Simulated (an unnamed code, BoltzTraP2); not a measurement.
# Band extrema and thermoelectric coefficients of MnO2

Aim: where do the bands of MnO2 have their extrema, how heavy are electrons and holes, and what Seebeck coefficient follows?

Program: the unnamed code. Level of theory: DFT LDA+U, scalar-relativistic, plane waves, PAW. Results are calculated unless marked as measured.

This is a report of a sequence of runs, with most program output left out.

## 1. The structure

The structure is trigonal, space group R-3m (No. 166). The conventional cell has a = 2.857 Å, b = 2.857 Å, c = 13.752 Å, α = 90.00°, β = 90.00°, γ = 120.00°. Nearest to Mn lie 6 O at 1.90 Å. O has 3 Mn at 1.90 Å nearest. Farther neighbours and most contacts between anions are not listed.

## 2. A first look on a coarse mesh

A coarse mesh with broad smearing shows cheaply whether there is a gap and how far the cell is from rest, and whether the moments survive. The later settings follow from it.

input.yaml

```yaml
crystal:
  lattice:
    - [1.428435, 0.824707, 4.583932]
    - [-1.428435, 0.824707, 4.583932]
    - [0.0, -1.649414, 4.583932]
  atoms:
    - { symbol: Mn, position: [1.0, 0.0, 0.0], spin: 4.0 }
    - { symbol: O, position: [0.264364, 0.264364, 0.264364] }
    - { symbol: O, position: [0.735636, 0.735636, 0.735636] }
kpoints:
  mp_grid: { grid: [9, 9, 9] }
hamiltonian:
  xc: lda
  hubbard: { sites: [{ species: Mn, l: d, u_eff: 3.9 }] }
scf:
  occupations: { method: gaussian, width: 0.1 }
  lower_state_search: "off"
output:
  forces: true
  stress: true
  eigenvalues: true
  populations: true
magnetization:
  spin_polarized: true
```

Started as:

```console
$ dft run input.yaml --threads 2 --pin off --max-ram 5120MiB --backend cpu --events-out ev --progress --plain --runs-dir out
```

Wall time 2 s (2 threads of AMD EPYC 9R45, shared host); peak memory 0.45 GiB; 3.8 s of CPU time.

This step gave:

```yaml
free_energy: -4948.8704 eV
magnetization: 3.000 μB
absolute_magnetization: 3.406 μB
site_moments: 2.740, -0.08492, -0.08492 μB
pressure: -3.347 GPa
energy_per_atom: -1649.6235 eV
volume_per_atom: 10.80 Å³
gap_by_spin: 1.858, 2.773 eV
vbm_k: 0.4444, 0.4444, -0.4444
cbm_k: 0.2222, 0.2222, -0.4444
gap_on_the_ground_state_mesh: 1.858 eV
direct_gap_on_the_ground_state_mesh: 2.047 eV
```

Site moment by atom:

```
atom  site moment (μB)
 Mn1              2.74
  O2             -0.08
  O3             -0.08
```

Force by atom:

```
atom  x (eV/Å)  y (eV/Å)  z (eV/Å)   size
 Mn1     0.000     0.000     0.000  0.000
  O2     0.000     0.000     0.301  0.301
  O3     0.000     0.000    -0.301  0.301
```

The cell starts stretched (-3.3 GPa), and the mesh shows a gap of 1.86 eV.

## 3. Relaxing the structure

Band edges move by tens of meV for each per cent of volume, so cell and ions are relaxed before anything is read from the bands.

input.yaml

```yaml
crystal:
  lattice:
    - [1.428435, 0.824707, 4.583932]
    - [-1.428435, 0.824707, 4.583932]
    - [0.0, -1.649414, 4.583932]
  atoms:
    - { symbol: Mn, position: [1.0, 0.0, 0.0], spin: 3.01 }
    - { symbol: O, position: [0.264364, 0.264364, 0.264364] }
    - { symbol: O, position: [0.735636, 0.735636, 0.735636] }
kpoints:
  mp_grid: { grid: [12, 12, 12] }
hamiltonian:
  xc: lda
  hubbard: { sites: [{ species: Mn, l: d, u_eff: 3.9 }] }
scf:
  occupations: { method: gaussian, width: 0.02 }
output:
  forces: true
  stress: true
  eigenvalues: true
  populations: true
  write_density: true
  write_potential: true
  elf: true
  volumetric_format: npy
magnetization:
  spin_polarized: true
relax:
  adjacent_minimum: "off"
  f_tol: 0.005
  max_steps: 80
  cell: { stress_tol: 0.05 }
```

Run time: 34 s. Hardware: 2 threads; peak memory 0.59 GiB; 65 s of CPU time.

Relaxation path:

```
step  energy less that of the first step (eV)  largest force component (eV/Å)  pressure (GPa)  volume (Å³)
   1                                   0.0000                          0.3008           -3.35        32.40
   2                                  -0.0137                          0.1447           -1.54        31.60
   3                                  -0.0193                          0.0046            0.07        31.03
   4                                  -0.0183                          0.0053           -0.02        31.18
   5                                  -0.0186                          0.0006           -0.01        31.15
  6*                                  -0.0121                          0.0006           -0.36        31.15
   7                                  -0.0155                          0.0050            0.08        30.75
   8                                  -0.0152                          0.0005            0.00        30.79
  9*                                  -0.0128                          0.0004           -0.07        30.79
  10                                  -0.0136                          0.0011           -0.01        30.70
 11*                                  -0.0129                          0.0011           -0.02        30.70
```

Relaxation steps marked * repeat the geometry before them on a plane-wave basis chosen anew for their cell, so energy and pressure can jump there.

The run keeps the 12 symmetry operations that it works with, so distortions that break them were not tested.

```
conventional cell, symmetrised  before   after  change
                         a (Å)   2.857   2.853  -0.1 %
                         b (Å)   2.857   2.853  -0.1 %
                         c (Å)  13.752  13.064  -5.0 %
              volume (Å³/atom)   10.80   10.23  -5.2 %
```

The atoms that moved most (Å, as changes of fractional coordinates times the final cell):

```
atom     dx     dy      dz  length
  O3  0.000  0.000   0.031   0.031
  O2  0.000  0.000  -0.031   0.031
```

Final coordinates:

```
Mn O
1.0
     1.42656    0.82362    4.35474
    -1.42656    0.82362    4.35474
     0.00000   -1.64725    4.35474
Mn O
1 2
Direct
  0.00000 0.00000 0.00000
  0.26198 0.26198 0.26198
  0.73802 0.73802 0.73802
```

Numbers from this step:

```
free energy                         : -4948.8836 eV
absolute magnetization              : 3.374 μB
site moments                        : 2.716, -0.07620, -0.07620 μB
pressure                            : -0.01515 GPa
energy per atom                     : -1649.6279 eV
volume per atom                     : 10.23 Å³
gap by spin                         : 1.779, 2.654 eV
VBM k                               : 0.1667, 0.1667, 0.3333
CBM k                               : 0.1667, 0.1667, -0.5
gap on the ground-state mesh        : 1.779 eV
direct gap on the ground-state mesh : 1.913 eV
```

Spin density in the ac plane of the conventional cell at fractional y = 0.000, with atoms of Mn and O within 0.2 Å of it.

Ten even steps from '_' (-0.1 e/Å³) to '@' (5.0 e/Å³), each cell a mean:
```
##++::..______________..::++
____________________________
____________________________
____________________________
____________________________
____________________________
____________________________
____________________________
____________________________
____________________________
____________________________
____________________________
____________________________
____________________________
____________________________
____________________________
____________________________
____________________________
____________________________
____________________________
____________________________
____________________________
....______________________..
@@##--..______________..==%%
```
Columns run along a (2.9 Å), rows up along c (13.1 Å), edges of the conventional cell, whose origin can differ from the input's. Atoms in or near the plane, at fractional coordinates: Mn at (0.00, 0.00), O at (0.00, 0.26), O at (0.00, 0.74).

ELF of down spins in the ac plane of the conventional cell at fractional y = 0.000, with atoms of Mn and O within 0.2 Å of it. It is the smooth field of the valence electrons, not physical close to the nuclei.

Ten even steps from '0' (0.01) to '9' (0.86), each cell a mean:
```
88632344322478
11124677764111
00024566653100
10000111110000
77642100013567
78997410247998
67886310147886
77642111112567
21111233321111
00125677764210
00013566653100
00000111110000
00001222221000
00124677764100
00124566653100
33211122211123
88863100124678
57897410258986
89986310147899
55421000001345
00001233221000
00024677764200
33223577653223
99841123212589
```
Columns run along a (2.9 Å), rows up along c (13.1 Å), edges of the conventional cell, whose origin can differ from the input's. Atoms in or near the plane, at fractional coordinates: Mn at (0.00, 0.00), O at (0.00, 0.26), O at (0.00, 0.74).

Electrostatic potential energy in the ac plane of the conventional cell at fractional y = 0.000, with atoms of Mn and O within 0.2 Å of it. With pseudopotentials it is smooth inside the atoms' cores, unlike the true potential.

Ten even steps from '_' (-41 eV) to '@' (16 eV), each cell a mean:
```
____..--**%%%%%%%%##++::..__
****##%%%%@@@@@@@@%%%%####**
@@@@@@@@@@@@@@@@@@@@@@@@@@@@
@@@@@@@@@@@@@@@@@@@@@@@@@@@@
@@@@@@@@@@@@@@@@@@@@@@@@@@@@
..::==##@@@@@@@@@@@@@@**==::
__..::**%%%%%%%%%%%%%%++::__
**####%%##****++**####%%##**
@@@@%%%%%%##******##%%%%%%@@
@@@@@@@@%%%%%%%%%%%%%%@@@@@@
@@@@@@@@@@@@@@@@@@@@@@@@@@@@
@@@@@@@@@@@@@@@@@@@@@@@@@@@@
@@@@@@@@@@@@@@@@@@@@@@@@@@@@
@@@@@@@@@@@@@@@@@@@@@@@@@@@@
@@@@@@@@%%%%%%%%%%%%%%@@@@@@
@@%%%%%%##****++**##%%%%%%@@
==++**##%%##******##%%##**==
____::++%%%%%%%%%%%%%%==::__
====**%%@@@@@@@@@@@@@@%%**==
@@@@@@@@@@@@@@@@@@@@@@@@@@@@
@@@@@@@@@@@@@@@@@@@@@@@@@@@@
%%@@@@@@@@@@@@@@@@@@@@@@@@%%
--==++##%%%%%%%%%%%%##**++==
______::++##%%%%%%##++..____
```
Columns run along a (2.9 Å; values clipped at the 3rd and 97th percentile), rows up along c (13.1 Å), edges of the conventional cell, whose origin can differ from the input's. Atoms in or near the plane, at fractional coordinates: Mn at (0.00, 0.00), O at (0.00, 0.26), O at (0.00, 0.74).

## 4. Tight relaxation

The runs that follow take small differences, which need a base closer to rest than an ordinary relaxation gives.

input.yaml, the sections that differ from step 3:

```yaml
crystal:
  lattice:
    - [1.4265561612, 0.8236225837, 4.3547420577]
    - [-1.4265561612, 0.8236225837, 4.3547420577]
    - [0.0, -1.6472451674, 4.3547420577]
  atoms:
    - { symbol: Mn, position: [1.0, 0.0, 0.0], spin: 2.99 }
    - { symbol: O, position: [0.261983275, 0.261983275, 0.261983275] }
    - { symbol: O, position: [0.738016725, 0.738016725, 0.738016725] }
output:
  forces: true
  stress: true
  eigenvalues: true
  populations: true
relax:
  adjacent_minimum: "off"
  f_tol: 0.001
  max_steps: 60
  cell: { stress_tol: 0.01 }
# kpoints, hamiltonian, scf, magnetization: as in step 3
```

Elapsed: 21 s, on 2 threads; peak memory 0.58 GiB; 39 s of CPU time.

The steps of the relaxation:

```
step  energy less that of the first step (eV)  largest force component (eV/Å)  pressure (GPa)  volume (Å³)
   1                                   0.0000                          0.0011           -0.02        30.70
   2                                  -0.0003                          0.0014            0.02        30.66
   3                                  -0.0003                          0.0002            0.01        30.66
   4                                  -0.0003                          0.0001            0.00        30.66
  5*                                   0.0000                          0.0001           -0.02        30.66
   6                                   0.0001                          0.0000            0.00        30.67
  7*                                   0.0000                          0.0000            0.00        30.67
```

Relaxation steps marked * repeat the geometry before them on a plane-wave basis chosen anew for their cell, so energy and pressure can jump there.

Forces are held to the 12 operations that the run works with; a distortion that breaks them can't arise in this run.

```
conventional cell, symmetrised  before   after  change
                         a (Å)   2.853   2.853  +0.0 %
                         b (Å)   2.853   2.853  +0.0 %
                         c (Å)  13.064  13.049  -0.1 %
              volume (Å³/atom)   10.23   10.22  -0.1 %
```

Final coordinates:

```cif
data_structure
_symmetry_space_group_name_H-M 'P 1'
_symmetry_Int_Tables_number 1
_cell_length_a 4.6510
_cell_length_b 4.6510
_cell_length_c 4.6510
_cell_angle_alpha 35.726
_cell_angle_beta 35.726
_cell_angle_gamma 35.726
_cell_volume 30.67
loop_
_atom_site_label
_atom_site_type_symbol
_atom_site_fract_x
_atom_site_fract_y
_atom_site_fract_z
_atom_site_occupancy
Mn1 Mn 0.00000 0.00000 0.00000 1
O2 O 0.26192 0.26192 0.26192 1
O3 O 0.73808 0.73808 0.73808 1
```

This step gave:

```
absolute magnetization              : 3.375 μB
site moments                        : 2.716, -0.07628, -0.07628 μB
pressure                            : 0.003450 GPa
volume per atom                     : 10.22 Å³
gap by spin                         : 1.775, 2.651 eV
gap on the ground-state mesh        : 1.775 eV
direct gap on the ground-state mesh : 1.910 eV
```

For the gap on the ground-state mesh, step 3 gave 1.78 eV; this run, with other starting moments and other force threshold, gives 1.77 eV.

## 5. Band mesh and path

Transport needs the bands over the whole zone. They are solved at fixed density on 18×18×18 points, with empty bands.

input.yaml

```yaml
crystal:
  lattice:
    - [1.4266601996, 0.8236826503, 4.3495347885]
    - [-1.4266601996, 0.8236826503, 4.3495347885]
    - [0.0, -1.6473653006, 4.3495347885]
  atoms:
    - { symbol: Mn, position: [1.0, 0.0, 0.0], spin: 2.99 }
    - { symbol: O, position: [0.2619152263, 0.2619152263, 0.2619152263] }
    - { symbol: O, position: [0.7380847737, 0.7380847737, 0.7380847737] }
kpoints:
  mp_grid: { grid: [12, 12, 12] }
  band_path:
    path:
      - [[0.0, 0.0, 0.0], [0.5, 0.5, 0.5], [0.80942535, 0.19057465, 0.5]]
      - [[0.5, -0.19057465, 0.19057465], [0.5, 0.0, 0.0], [0.0, 0.0, 0.0], [0.34528733, -0.34528733, 0.0]]
      - [[0.65471267, 0.0, 0.34528733], [0.5, 0.0, 0.5], [0.0, 0.0, 0.0]]
    npoints: 8
hamiltonian:
  xc: lda
  hubbard: { sites: [{ species: Mn, l: d, u_eff: 3.9 }] }
scf:
  occupations: { method: gaussian, width: 0.01 }
  n_extra_bands: 9
output:
  eigenvalues: true
  populations: true
  boltztrap: { nscf_kmesh: [18, 18, 18] }
magnetization:
  spin_polarized: true
checkpoint:
  read: start.run
  write: ck
  compress: false
  write_wavefunctions: false
  write_every: 100000
```

It took 6.9 s on 2 threads; peak memory 0.76 GiB; 13 s of CPU time.

The electronic bands at the labelled points (eV, zero at the Fermi level of the run; # counts the bands kept):

```
     point  up #5  up #6  up #7  up #8  down #3  down #5  down #6  down #7
         Γ  -1.60  -1.14   2.36   2.36    -1.73    -1.20     1.55     1.55
   halfway  -1.69  -1.08   2.38   2.38    -1.96    -1.78     1.55     1.55
         T  -1.74  -1.10   2.41   2.41    -3.00    -1.82     1.56     1.56
   halfway  -1.50  -1.31   1.18   1.93    -3.18    -1.66     2.10     2.15
        H2  -2.16  -1.81   1.39   1.60    -3.65    -2.53     1.94     2.48
jump to H0  -2.16  -1.81   1.39   1.60    -3.65    -2.53     1.94     2.48
   halfway  -2.35  -1.79   1.47   1.59    -3.57    -2.84     2.06     2.36
         L  -2.55  -2.20   1.36   2.11    -3.73    -2.54     1.92     2.24
   halfway  -1.72  -1.06   1.14   2.07    -4.04    -1.36     1.94     2.31
         Γ  -1.60  -1.14   2.36   2.36    -1.73    -1.20     1.55     1.55
   halfway  -2.00  -1.06   1.54   1.56    -4.19    -1.49     2.21     2.40
        S0  -1.99  -1.99   1.41   1.56    -3.56    -2.64     1.94     2.50
jump to S2  -1.99  -1.99   1.41   1.56    -3.56    -2.64     1.94     2.50
   halfway  -2.01  -1.98   1.65   1.86    -4.08    -2.16     1.84     2.29
         F  -2.49  -2.07   1.73   2.27    -3.35    -2.10     1.63     2.25
   halfway  -1.77  -1.20   1.43   2.10    -3.98    -1.30     1.86     2.29
         Γ  -1.60  -1.14   2.36   2.36    -1.73    -1.20     1.55     1.55
```

No band crosses the Fermi level on this path.

## 6. Search between mesh points

An extremum need not lie on a mesh point. Small steps around each candidate give slope and curvature, and a Newton step moves towards the true extremum.

input.yaml, the sections that differ from step 5:

```yaml
kpoints:
  mp_grid: { grid: [12, 12, 12] }
output:
  eigenvalues: true
  populations: true
  eigenstates:
    kpoints:
      - [0.222222222, 0.222222222, -0.5]
      - [0.238544765, 0.205899679, -0.5]
      - [0.231646047, 0.231646047, -0.518847649]
      - [0.271985626, 0.271985626, -0.450236596]
      - [0.240427653, 0.217344092, -0.5133273]
      - [0.227100353, 0.204016791, -0.4866727]
      - [0.268952043, 0.245868482, -0.46481196]
      - [0.198575962, 0.175492401, -0.53518804]
      [... 68 more points cut here ...]
# crystal, hamiltonian, scf, magnetization, checkpoint: as in step 5
```

The job ended after 2.7 s (2 threads; peak memory 0.56 GiB; 4.9 s of CPU time).

The cell carries a net spin moment of 3.00 μB and an absolute one of 3.37 μB.

## 7. Search between mesh points

input.yaml, the sections that differ from step 6:

```yaml
output:
  eigenvalues: true
  populations: true
  eigenstates:
    kpoints:
      - [0.215146432, 0.215146432, -0.492529688]
      - [0.220587279, 0.209705584, -0.492529688]
      - [0.218287707, 0.218287707, -0.498812238]
      - [0.231734233, 0.231734233, -0.475941886]
      - [0.221214909, 0.213520388, -0.496972121]
      - [0.216772475, 0.209077955, -0.488087254]
      - [0.230723039, 0.223028518, -0.480800341]
      - [0.207264345, 0.199569825, -0.504259035]
      [... 68 more points cut here ...]
# crystal, kpoints, hamiltonian, scf, magnetization, checkpoint: as in step 6
```

It took 2.7 s on 2 threads; peak memory 0.56 GiB; 5 s of CPU time.

The cell carries a net spin moment of 3.00 μB and an absolute one of 3.37 μB.

(Part 1 of 3 ends here.)

[Launcher and loader lines and one remark on files are left out of these logs.]

[Logs are printed without paths, hosts, clocks, repeated set-up lines and the standing remarks that a program may print on its own settings, such as how far it seeks lower states.]

[Hosts, paths, dates, database ids (printed as entryN), source tags and the programs' standing remarks are cut or masked in the printed files.]
